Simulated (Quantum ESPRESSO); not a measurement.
# Black phosphorus: the number of inequivalent k-points in a Γ-centred 4×4×2 mesh

## Problem

A ground-state calculation on a crystal solves one eigenvalue problem for each inequivalent k-point, so its cost is nearly proportional to their number. That number can be found by hand before a run is started.

The crystal is black phosphorus, a layered semiconductor with space group Cmce and four atoms in the primitive cell. Let A, B and C be the orthogonal axes of the conventional cell, with the layers stacked along B. The primitive vectors are

a₁ = (A + B)/2,  a₂ = (B − A)/2,  a₃ = C

and b₁, b₂, b₃ are their reciprocal vectors. The mesh contains Γ.

| quantity | symbol | value | unit | origin |
| --- | --- | --- | --- | --- |
| divisions along reciprocal vector 1 | n_1 | 4 | – | setting of the run |
| divisions along reciprocal vector 2 | n_2 | 4 | – | setting of the run |
| divisions along reciprocal vector 3 | n_3 | 2 | – | setting of the run |
| order of the point group | ∣P∣ | 8 | – | from the space group |
| order of the group acting on k (point group with k → −k added) | ∣G∣ | 8 | – | from the space group |
| mesh points with k ≡ −k | F(I) | 8 | – | 2 for each even division and 1 for each odd one, multiplied |

(a) Show which k-points must have the same band energies, and identify the group G that connects them.

(b) Estimate the number of inequivalent points by a simple division, and say on which side the estimate errs.

(c) Derive an exact counting rule and apply it to this mesh.

(d) Find the saving against the full mesh, and the count that would remain if time reversal were the only symmetry.

## Which k-points share their energies

A Bloch state ψ at k gains the factor exp(ik·a) under translation by a lattice vector a. Let S be a space-group operation with point part R and any fractional translation. Since S commutes with the Hamiltonian, Sψ has the same energy as ψ. Translating it by a gives

T(a)Sψ = S T(R⁻¹a)ψ = exp(ik·R⁻¹a) Sψ = exp(iRk·a) Sψ

Thus Sψ is a Bloch state at Rk, and

Eₙ(Rk) = Eₙ(k)

The fractional translation has dropped out, so the glide planes of Cmce act on k as plain mirrors and its screw axes as plain rotations.

In a non-magnetic crystal, time reversal turns a state at k into one of equal energy at −k:

Eₙ(−k) = Eₙ(k)

G is therefore the point group with inversion added. This crystal already has an inversion centre, so time reversal adds nothing and |G| = |P| = 8. The operations are the identity, inversion, three mirrors and three twofold rotations.

Two k-points that differ by a reciprocal-lattice vector are the same point, written ≡ below.

## The rough division

The mesh holds

N = n₁n₂n₃ = 4 × 4 × 2 = 32 points

A general point has |G| distinct images, and no point has more. Division by |G| therefore gives a lower bound:

N/|G| = 32/8 = 4.00

## An exact counting rule

Let s(k) be the number of operations that leave k in place. Two operations R and R′ send k to the same image exactly when R⁻¹R′ leaves k in place. Each image is thus reached s(k) times, and the set of images of k has |G|/s(k) members.

Now count all pairs (R, k) with Rk ≡ k. Taken by operations, their number is Σ F(R), where F(R) is the number of mesh points fixed by R. Taken by points, it is Σ s(k). Within one set of equivalent points, s(k) is constant and the sum is

(|G|/s) × s = |G|

Every set contributes |G|, whatever its size. Hence

N_irr = (1/|G|) Σ F(R)

This is Burnside's lemma. It requires G to map the mesh onto itself, which holds here because n₁ = n₂.

## Fixed points on this mesh

Write the mesh points as

k = (j₁/4)b₁ + (j₂/4)b₂ + (j₃/2)b₃

with j₁, j₂ = 0…3 and j₃ = 0, 1. Reversing A exchanges a₁ and a₂; reversing B sends a₁ to −a₂ and a₂ to −a₁; reversing C changes only the sign of a₃. The conditions for a fixed point follow:

- Identity: no condition, F = 32.
- Mirror normal to C: j₃ ≡ −j₃ modulo 2. Both values satisfy this, so F = 32.
- Inversion: j₁ and j₂ must each be 0 or 2, with j₃ free, so F = 2 × 2 × 2 = 8.
- Mirror normal to A: j₁ = j₂, so F = 4 × 2 = 8.
- Mirror normal to B: j₁ ≡ −j₂ modulo 4, so F = 4 × 2 = 8.
- Rotation about C: the same condition as for inversion, F = 8.
- Rotations about A and B: j₁ ≡ −j₂ and j₁ = j₂ respectively, with j₃ free, so F = 8 each.

operations of G on this mesh, gathered by kind and by the number of mesh points that each leaves in place (from the rotation matrices in the basis of the cell: F counts the solutions of (Rᵀ − 1)k = integer vector on the mesh):

| kind of operation | number of operations | fixed points F of each | product |
| --- | --- | --- | --- |
| identity | 1 | 32 | 32 |
| mirror | 1 | 32 | 32 |
| inversion | 1 | 8 | 8 |
| mirror | 2 | 8 | 16 |
| twofold rotation | 3 | 8 | 24 |

The sum and the count are

Σ F(R) = 32 + 32 + 8 + 16 + 24 = 112

N_irr = 112/8 = 14

A direct listing confirms this. In one plane of fixed j₃, the pairs (j₁, j₂) fall into seven sets:

- {00}
- {22}
- {02, 20}
- {11, 33}
- {13, 31}
- {01, 10, 03, 30}
- {12, 21, 23, 32}

The planes j₃ = 0 and j₃ = 1 are not connected by any operation, so there are 2 × 7 = 14 sets. For any even n₃, the number of inequivalent planes is n₃/2 + 1.

## Saving, and the cost of lost symmetry

The saving against the full mesh, and its share of the ideal factor |G|, are

N/N_irr = 32/14 = 2.29

η = 2.29/8 = 0.29

With time reversal alone, the group acting on k contains only the identity and k → −k. The same rule gives

N_TR = (N + F(I))/2 = (32 + 8)/2 = 20

A distortion can therefore raise the count from 14 to at most 20 while Eₙ(−k) = Eₙ(k) holds. If magnetic order with spin–orbit coupling removes that equality and no other operation survives, all 32 points are needed.

Not every distortion costs anything on this mesh. A shear that keeps only the identity, inversion, the rotation about A and the mirror normal to A still gives 14. The lost operations differ from the kept ones only by the mirror normal to C, which moves no mesh point.

| step | symbol | value | unit |
| --- | --- | --- | --- |
| points in the mesh | N | 32 | – |
| rough estimate | N/∣G∣ | 4.00 | – |
| sum of the products | Σ_R F(R) | 112 | – |
| irreducible k-points | N_irr | 14 | – |
| saving against the full mesh | N/N_irr | 2.29 | – |
| share of the ideal saving that is reached | η | 0.29 | – |
| count with time reversal alone | N_TR | 20 | – |

| quantity | this estimate | held against | unit | estimate less reference |
| --- | --- | --- | --- | --- |
| irreducible k-points, against the number that the program reduced the mesh to | 14 | 14 (a) | – | 0 |
| rough estimate, against the same number | 4.00 | 14 (a) | – | −10.0 (−71 %) |

(a) Full calculation: Quantum ESPRESSO 7.5, DFT, PBE, plane waves, norm-conserving pseudopotentials.

## What the comparison shows

The reference is the number of points to which the program reduced the same mesh. The run used a measured diffraction geometry, with the starting structure taken from the Crystallography Open Database. The reference is a symmetry count, so the density functional and the cutoff have no bearing on it.

The exact count agrees. The agreement does not prove that the program found all eight operations, since the sheared crystal described above would give the same number.

The rough division is too low by 10 points, and the table of fixed points accounts for all of them. Divided by |G|, the mirror normal to C contributes 4, inversion 1, the other two mirrors 2 and the rotations 3. The largest part arises because two divisions along b₃ leave that mirror idle. On a dense mesh a mirror fixes only planes of points, of order N^(2/3), and the saving approaches |G|.

## The next calculation

The count is exact for this mesh, but it does not show whether the mesh is fine enough for the energy. The next run should double n₃. The vector b₃ lies within the layers, across the puckers, where the bands disperse strongly, so two divisions are coarse there.

The full mesh would double, while the inequivalent planes would increase from two to three. N_irr and the cost would thus rise by half, and the saving factor would also rise. The sign of the change in total energy cannot be obtained from symmetry counting.

Measured cost: 16 s on 4 MPI ranks of Intel Xeon Platinum 8259CL at 2.50GHz (Skylake/Cascade Lake), shared host (Quantum ESPRESSO's pw.x, states at fixed density, PBE, P, 4 atoms, k-mesh 4×4×2, cutoff 36 Ry, 196 bands). The earlier runs whose files it reads are not counted.
